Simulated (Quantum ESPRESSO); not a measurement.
## Carriers in CeO2

Aim: where do the bands of CeO2 have their extrema, how heavy are electrons and holes, and what Seebeck coefficient follows?

Method: DFT PBE, scalar-relativistic, plane waves, SSSP efficiency pseudopotentials, in Quantum ESPRESSO 7.5.

Experimental background.

“Strengths of covalent bonds in LnO2 determined from O K-edge XANES spectra using a Hubbard model” (2023, pmc:10646950) quotes from earlier work for CeO2, fluorite (bulk CeO2, literature): band gap (O 2p to Ce 4f charge-transfer optical gap, earlier measurement) 3.23 ± 0.05 eV [Literature optical onset of the O 2p to Ce 4f charge-transfer band].

Report form: the programs' logs are mostly left out.

## (1) Set-up

Symmetry: Fm-3m, No. 225, cubic system. The conventional cell has a = 5.407 Å, b = 5.407 Å, c = 5.407 Å, α = 90.00°, β = 90.00°, γ = 90.00°. Ce has 8 O at 2.34 Å nearest. O has 4 Ce at 2.34 Å nearest. Farther neighbours and most contacts between anions are not listed.

## (2) A first look on a coarse mesh

A coarse mesh with broad smearing shows cheaply whether there is a gap and how far the cell is from rest. The later settings follow from it.

File probe.in:

```
&CONTROL
  calculation = 'scf'
  prefix      = 'x'
  outdir      = './tmp'
  pseudo_dir  = './pseudo'
  tprnfor     = .true.
  tstress     = .true.
  verbosity   = 'high'
/
&SYSTEM
  ibrav       = 0
  nat         = 3
  ntyp        = 2
  ecutwfc     = 60.0
  ecutrho     = 480.0
  occupations = 'smearing'
  smearing    = 'gaussian'
  degauss     = 0.01
/
&ELECTRONS
  conv_thr         = 1.0d-07
  mixing_beta      = 0.7
  electron_maxstep = 100
/
ATOMIC_SPECIES
 Ce    140.1160  Ce.upf
 O      15.9990  O.upf
CELL_PARAMETERS angstrom
     0.000000000    2.703650000    2.703650000
     2.703650000    0.000000000    2.703650000
     2.703650000    2.703650000    0.000000000
ATOMIC_POSITIONS crystal
 Ce     0.000000000   0.000000000   0.000000000
 O      0.250000000   0.250000000   0.250000000
 O      0.750000000   0.750000000   0.750000000
K_POINTS automatic
 6 6 6 0 0 0
```

On the command line:

```bash
> OMP_NUM_THREADS=1 mpirun -n 4 pw.x -nk 4 -in probe.in > probe.out
```

Wall time 33 s (4 MPI ranks of Intel Xeon Platinum 8488C (Sapphire Rapids), shared host); peak memory 0.19 GiB.

Numbers from this step:

```
free energy                  : -7698.6244 eV
energy per atom              : -2566.2081 eV
volume per atom              : 13.18 Å³
pressure                     : 6.343 GPa
gap on the ground-state mesh : 2.069 eV
```

The cell starts compressed (6.3 GPa), and the mesh shows a gap of 2.07 eV.

## (3) Relaxing the structure

Band edges move by tens of meV for each per cent of volume, so cell and ions are relaxed before anything is read from the bands.

File relax.in:

```
&CONTROL
  calculation   = 'vc-relax'
  prefix        = 'x'
  outdir        = './tmp'
  pseudo_dir    = './pseudo'
  tprnfor       = .true.
  tstress       = .true.
  forc_conv_thr = 2.0d-05
  etot_conv_thr = 1.0d-07
  nstep         = 40
/
&SYSTEM
  ibrav       = 0
  nat         = 3
  ntyp        = 2
  ecutwfc     = 60.0
  ecutrho     = 480.0
  occupations = 'fixed'
  nbnd        = 14
/
&ELECTRONS
  conv_thr         = 1.0d-11
  mixing_beta      = 0.7
  electron_maxstep = 100
/
&IONS
/
&CELL
  press_conv_thr = 0.1
/
ATOMIC_SPECIES
 Ce    140.1160  Ce.upf
 O      15.9990  O.upf
CELL_PARAMETERS angstrom
     0.000000000    2.703650000    2.703650000
     2.703650000    0.000000000    2.703650000
     2.703650000    2.703650000    0.000000000
ATOMIC_POSITIONS crystal
 Ce     0.000000000   0.000000000   0.000000000
 O      0.250000000   0.250000000   0.250000000
 O      0.750000000   0.750000000   0.750000000
K_POINTS automatic
 8 8 8 0 0 0
```

On the command line:

```bash
> OMP_NUM_THREADS=1 mpirun -n 4 pw.x -nk 4 -in relax.in > relax.out
```

The job ended after 4.4 min (4 MPI ranks; peak memory 0.21 GiB; 18 min of CPU time).

The steps of the relaxation:

| step | energy less that of the first step (eV) | largest force (eV/Å) | volume (Å³) |
| --- | --- | --- | --- |
| 1 | 0.0000 | 0.0000 | 39.53 |
| 2 | -0.0262 | 0.0000 | 40.82 |
| 3 | -0.0263 | 0.0000 | 40.89 |
| 4 | -0.0263 | 0.0000 | 40.89 |
| 5 | -0.0288 | 0.0000 | 40.89 |

| conventional cell, symmetrised | before | after | change |
| --- | --- | --- | --- |
| a (Å) | 5.407 | 5.469 | +1.1 % |
| b (Å) | 5.407 | 5.469 | +1.1 % |
| c (Å) | 5.407 | 5.469 | +1.1 % |
| volume (Å³/atom) | 13.18 | 13.63 | +3.5 % |

The relaxed structure:

```cif
data_structure
_symmetry_space_group_name_H-M 'P 1'
_symmetry_Int_Tables_number 1
_cell_length_a 3.8671
_cell_length_b 3.8671
_cell_length_c 3.8671
_cell_angle_alpha 60.000
_cell_angle_beta 60.000
_cell_angle_gamma 60.000
_cell_volume 40.89
loop_
_atom_site_label
_atom_site_type_symbol
_atom_site_fract_x
_atom_site_fract_y
_atom_site_fract_z
_atom_site_occupancy
Ce1 Ce 0.00000 0.00000 0.00000 1
O2 O 0.25000 0.25000 0.25000 1
O3 O 0.75000 0.75000 0.75000 1
```

Numbers from this step:

- free energy: -7698.6532 eV
- energy per atom: -2566.2177 eV
- volume per atom: 13.63 Å³
- pressure: -0.02600 GPa
- gap on the ground-state mesh: 1.856 eV

The cell grew by 3.5 % in volume.

## (4) Ground state

The self-consistent density of the unstrained cell, on which its band runs build.

File scf.in:

```
&CONTROL
  calculation = 'scf'
  prefix      = 'x'
  outdir      = './tmp'
  pseudo_dir  = './pseudo'
  tprnfor     = .true.
  tstress     = .true.
/
&SYSTEM
  ibrav       = 0
  nat         = 3
  ntyp        = 2
  ecutwfc     = 60.0
  ecutrho     = 480.0
  occupations = 'fixed'
  nbnd        = 14
/
&ELECTRONS
  conv_thr         = 1.0d-12
  mixing_beta      = 0.7
  electron_maxstep = 100
/
ATOMIC_SPECIES
 Ce    140.1160  Ce.upf
 O      15.9990  O.upf
CELL_PARAMETERS angstrom
     0.000000000    2.734459439    2.734459439
     2.734459439    0.000000000    2.734459439
     2.734459439    2.734459439    0.000000000
ATOMIC_POSITIONS crystal
 Ce     0.000000000   0.000000000   0.000000000
 O      0.250000000   0.250000000   0.250000000
 O      0.750000000   0.750000000   0.750000000
K_POINTS automatic
 8 8 8 0 0 0
```

On the command line:

```bash
> OMP_NUM_THREADS=1 mpirun -n 4 pw.x -nk 4 -in scf.in > scf.out
```

It took 62 s on 4 MPI ranks; peak memory 0.19 GiB; 4.1 min of CPU time.

At this level the gap is 1.86 eV on the k-mesh of the self-consistent run, which can miss the band edges.

## (5) Band mesh and path

Transport needs the bands over the whole zone. They are solved at fixed density on 18×18×18 points, with empty bands.

nscf.in, as its differences from scf.in of step 4:

```diff
@@ -1,3 +1,4 @@
 &CONTROL
-  calculation = 'scf'
+  verbosity = 'high'
+  calculation = 'nscf'
   prefix      = 'x'
@@ -5,6 +6,5 @@
   pseudo_dir  = './pseudo'
-  tprnfor     = .true.
-  tstress     = .true.
 /
 &SYSTEM
+  nbnd = 21
   ibrav       = 0
@@ -15,5 +15,6 @@
   occupations = 'fixed'
-  nbnd        = 14
 /
 &ELECTRONS
+  diago_full_acc = .true.
+  diago_thr_init = 1.0d-9
   conv_thr         = 1.0d-12
@@ -34,2 +35,2 @@
 K_POINTS automatic
- 8 8 8 0 0 0
+ 18 18 18 0 0 0
```

On the command line:

```bash
> OMP_NUM_THREADS=1 mpirun -n 4 pw.x -nk 4 -in nscf.in > nscf.out
```

The job ended after 24 s (4 MPI ranks; peak memory 0.18 GiB).

This step gave:

```
gap on the band mesh : 1.85 eV
```

## (6) Bands along a path

Eigenvalues along a path through the zone show the dispersion between the points of the mesh.

A path through the symmetry points, for the eye.

bands.in, as its differences from nscf.in of step 5:

```diff
@@ -2,3 +2,3 @@
   verbosity = 'high'
-  calculation = 'nscf'
+  calculation = 'bands'
   prefix      = 'x'
@@ -34,3 +34,12 @@
  O      0.750000000   0.750000000   0.750000000
-K_POINTS automatic
- 18 18 18 0 0 0
+K_POINTS crystal
+ 50
+   0.000000000  0.000000000  0.000000000 1
+   0.062500000  0.000000000  0.062500000 1
+   0.125000000  0.000000000  0.125000000 1
+   0.187500000  0.000000000  0.187500000 1
+   0.250000000  0.000000000  0.250000000 1
+   0.312500000  0.000000000  0.312500000 1
+   0.375000000  0.000000000  0.375000000 1
+   0.437500000  0.000000000  0.437500000 1
+      [... 42 more points cut here ...]
```

On the command line:

```bash
> OMP_NUM_THREADS=1 mpirun -n 4 pw.x -nk 4 -in bands.in > bands.out
```

Run time: 8.2 s. Hardware: 4 MPI ranks; peak memory 0.18 GiB.

The electronic bands at the labelled points (eV, zero at the Fermi or highest occupied level of the dense run; v1 is the highest filled band, c1 the lowest empty one):

```
    point     v4     v3     v2     v1    c1    c2    c3    c4
        Γ  -3.70  -0.57  -0.57  -0.57  2.15  2.15  2.15  2.37
  halfway  -2.34  -2.23  -0.26  -0.26  2.00  2.16  2.16  2.28
        X  -1.20  -0.74  -0.74  -0.57  1.89  1.97  1.97  2.12
  halfway  -1.22  -0.91  -0.64  -0.56  1.94  1.96  1.98  2.12
        U  -1.34  -1.27  -0.70  -0.30  1.93  2.01  2.05  2.13
jump to K  -1.34  -1.27  -0.70  -0.30  1.93  2.01  2.05  2.13
  halfway  -2.08  -1.47  -1.10  -0.14  2.01  2.10  2.18  2.36
        Γ  -3.70  -0.57  -0.57  -0.57  2.15  2.15  2.15  2.37
  halfway  -2.45  -0.96  -0.73  -0.73  2.09  2.09  2.15  2.32
        L  -1.25  -1.18  -0.77  -0.77  1.85  2.02  2.02  2.16
  halfway  -2.04  -1.04  -0.87  -0.21  1.89  2.01  2.10  2.15
        W  -1.03  -1.03  -0.68  -0.62  1.92  2.02  2.02  2.25
  halfway  -1.16  -0.84  -0.71  -0.59  1.95  1.98  1.99  2.13
        X  -1.20  -0.74  -0.74  -0.57  1.89  1.97  1.97  2.12
```

The path shows an indirect gap of 1.85 eV (valence top between K and Γ, conduction bottom at L). The least direct gap is 1.93 eV.

## (7) Search between mesh points

An extremum need not lie on a mesh point. Small steps around each candidate give slope and curvature, and a Newton step moves towards the true extremum.

bands.in, as its differences from that of step 6:

```diff
@@ -35,11 +35,21 @@
 K_POINTS crystal
- 50
-   0.000000000  0.000000000  0.000000000 1
-   0.062500000  0.000000000  0.062500000 1
-   0.125000000  0.000000000  0.125000000 1
-   0.187500000  0.000000000  0.187500000 1
-   0.250000000  0.000000000  0.250000000 1
-   0.312500000  0.000000000  0.312500000 1
-   0.375000000  0.000000000  0.375000000 1
-   0.437500000  0.000000000  0.437500000 1
-      [... 42 more points cut here ...]
+ 19
+   0.000000000  0.277777778 -0.277777778 1
+   0.000000000  0.301834039 -0.253721517 1
+   0.024056261  0.277777778 -0.253721517 1
+   0.024056261  0.301834039 -0.277777778 1
+   0.017010345  0.294788123 -0.243757087 1
+  -0.017010345  0.294788123 -0.277777778 1
+   0.017010345  0.311798469 -0.260767432 1
+  -0.017010345  0.277777778 -0.260767432 1
+   0.034020691  0.294788123 -0.260767432 1
+   0.000000000  0.260767432 -0.260767432 1
+   0.000000000  0.253721517 -0.301834039 1
+  -0.024056261  0.277777778 -0.301834039 1
+  -0.024056261  0.253721517 -0.277777778 1
+  -0.017010345  0.260767432 -0.311798469 1
+   0.017010345  0.260767432 -0.277777778 1
+  -0.017010345  0.243757087 -0.294788123 1
+   0.017010345  0.277777778 -0.294788123 1
+  -0.034020691  0.260767432 -0.294788123 1
+   0.000000000  0.294788123 -0.294788123 1
```

Wall time 4.8 s (4 MPI ranks); peak memory 0.17 GiB.

## (8) Search between mesh points

File bands.in:

```
&CONTROL
  verbosity = 'high'
  calculation = 'bands'
  prefix      = 'x'
  outdir      = './tmp'
  pseudo_dir  = './pseudo'
/
&SYSTEM
  nbnd = 21
  ibrav       = 0
  nat         = 3
  ntyp        = 2
  ecutwfc     = 60.0
  ecutrho     = 480.0
  occupations = 'fixed'
/
&ELECTRONS
  diago_full_acc = .true.
  diago_thr_init = 1.0d-9
  conv_thr         = 1.0d-12
  mixing_beta      = 0.7
  electron_maxstep = 100
/
ATOMIC_SPECIES
 Ce    140.1160  Ce.upf
 O      15.9990  O.upf
CELL_PARAMETERS angstrom
     0.000000000    2.734459439    2.734459439
     2.734459439    0.000000000    2.734459439
     2.734459439    2.734459439    0.000000000
ATOMIC_POSITIONS crystal
 Ce     0.000000000   0.000000000   0.000000000
 O      0.250000000   0.250000000   0.250000000
 O      0.750000000   0.750000000   0.750000000
K_POINTS crystal
 19
   0.000000000  0.267983760 -0.267983760 1
   0.000000000  0.276002514 -0.259965006 1
   0.008018754  0.267983760 -0.259965006 1
   0.008018754  0.276002514 -0.267983760 1
   0.005670115  0.273653875 -0.256643530 1
  -0.005670115  0.273653875 -0.267983760 1
   0.005670115  0.279323990 -0.262313645 1
  -0.005670115  0.267983760 -0.262313645 1
   0.011340230  0.273653875 -0.262313645 1
   0.000000000  0.262313645 -0.262313645 1
   0.000000000  0.259965006 -0.276002514 1
  -0.008018754  0.267983760 -0.276002514 1
  -0.008018754  0.259965006 -0.267983760 1
  -0.005670115  0.262313645 -0.279323990 1
   0.005670115  0.262313645 -0.267983760 1
  -0.005670115  0.256643530 -0.273653875 1
   0.005670115  0.267983760 -0.273653875 1
  -0.011340230  0.262313645 -0.273653875 1
   0.000000000  0.273653875 -0.273653875 1
```

Wall time 4.7 s (4 MPI ranks); peak memory 0.18 GiB; 18 s of CPU time.

## (9) Curvature at the band edges

Central differences along 13 directions give the curvature at each extremum. Two step lengths are used, which the caption names.

File bands.in:

```
&CONTROL
  verbosity = 'high'
  calculation = 'bands'
  prefix      = 'x'
  outdir      = './tmp'
  pseudo_dir  = './pseudo'
/
&SYSTEM
  nbnd = 21
  ibrav       = 0
  nat         = 3
  ntyp        = 2
  ecutwfc     = 60.0
  ecutrho     = 480.0
  occupations = 'fixed'
/
&ELECTRONS
  diago_full_acc = .true.
  diago_thr_init = 1.0d-9
  conv_thr         = 1.0d-12
  mixing_beta      = 0.7
  electron_maxstep = 100
/
ATOMIC_SPECIES
 Ce    140.1160  Ce.upf
 O      15.9990  O.upf
CELL_PARAMETERS angstrom
     0.000000000    2.734459439    2.734459439
     2.734459439    0.000000000    2.734459439
     2.734459439    2.734459439    0.000000000
ATOMIC_POSITIONS crystal
 Ce     0.000000000   0.000000000   0.000000000
 O      0.250000000   0.250000000   0.250000000
 O      0.750000000   0.750000000   0.750000000
K_POINTS crystal
 159
   0.000000000  0.000000000 -0.500000000 1
   0.000000000  0.017408109 -0.482591891 1
   0.017408109  0.000000000 -0.482591891 1
   0.017408109  0.017408109 -0.500000000 1
   0.012309392  0.012309392 -0.475381216 1
  -0.012309392  0.012309392 -0.500000000 1
   0.012309392  0.024618784 -0.487690608 1
  -0.012309392  0.000000000 -0.487690608 1
      [... 151 more points cut here ...]
```

It took 20 s on 4 MPI ranks; peak memory 0.18 GiB; 78 s of CPU time.

This step gave:

| Property | Result |
| --- | --- |
| gap | 1.847 eV |
| least direct gap at the extrema | 1.932 eV |

Principal masses from central differences at 0.008 and 0.03 1/Å; none where several bands meet, where no mass tensor could be fitted or where the gap at the point is too small for a parabola; 0.04 and 0.08 1/Å away from Γ, extrapolated to zero step, since the plane-wave count jumps with k. Band extrema:

```csv
band,point,k1,k2,k3,valleys in the zone,degeneracy,E - E_VBM (eV),direct gap there (eV),m1 (m_e),m2 (m_e),m3 (m_e),DOS mass of one valley (m_e),conductivity mass (m_e),non-parabolicity (1/eV)
conduction,L,0,0,0.5,4,1,1.847,2.624,1.46,11.6,11.6,5.79,3.49,-
conduction,X,0,0.5,0.5,3,1,1.886,2.458,2.68,2.68,9.75,4.13,3.54,-
valence,Γ-K 0.71,0,0.2679,-0.2679,12,1,0,1.932,1.1,1.43,2.09,1.48,1.43,-
```

Cartesian directions of the cell. Directional masses, by row:

```
      band     point  branch from the edge  offset from the edge (eV)  m along 100 (m_e)  m along 010 (m_e)  m along 001 (m_e)  m along 110 (m_e)  m along 101 (m_e)  m along 011 (m_e)  m along 111 (m_e)
conduction         L                     1                          0               3.49               3.49               3.49               2.06               11.6               11.6               6.52
conduction         X                     1                          0                9.8               2.68               2.68                4.2                4.2               2.69               3.54
conduction         X                     2                     0.0858               3.56                  -                  -               10.6                 11                  -               47.4
conduction         X                     3                     0.0858               3.56                 19               17.9               6.03               5.91               15.8               7.36
   valence  Γ-K 0.71                     1                          0               1.09               1.69               1.69               1.33               1.33               2.11                1.6
```

The band alignment (eV, zero at the valence-band maximum):

|  | energy (eV) |
| --- | --- |
| conduction L | 1.85 |
| conduction X | 1.89 |
| conduction X | 1.97 |
| conduction X | 1.97 |
| valence Γ-K 0.71 | 0.00 |

The refined gap is 1.847 eV, 9 meV under the value on the ground-state mesh, which misses an extremum. Spin–orbit coupling is left out, and with these heavy atoms it can move the edges and change the masses.

(Continued in part 2 of 2.)

[Launcher and loader lines and one remark on files are left out of these logs.]

[Logs are printed without paths, hosts, clocks, repeated set-up lines and the standing remarks that a program may print on its own settings, such as how far it seeks lower states.]

[Hosts, paths, dates, database ids (printed as entryN), source tags and the programs' standing remarks are cut or masked in the printed files.]
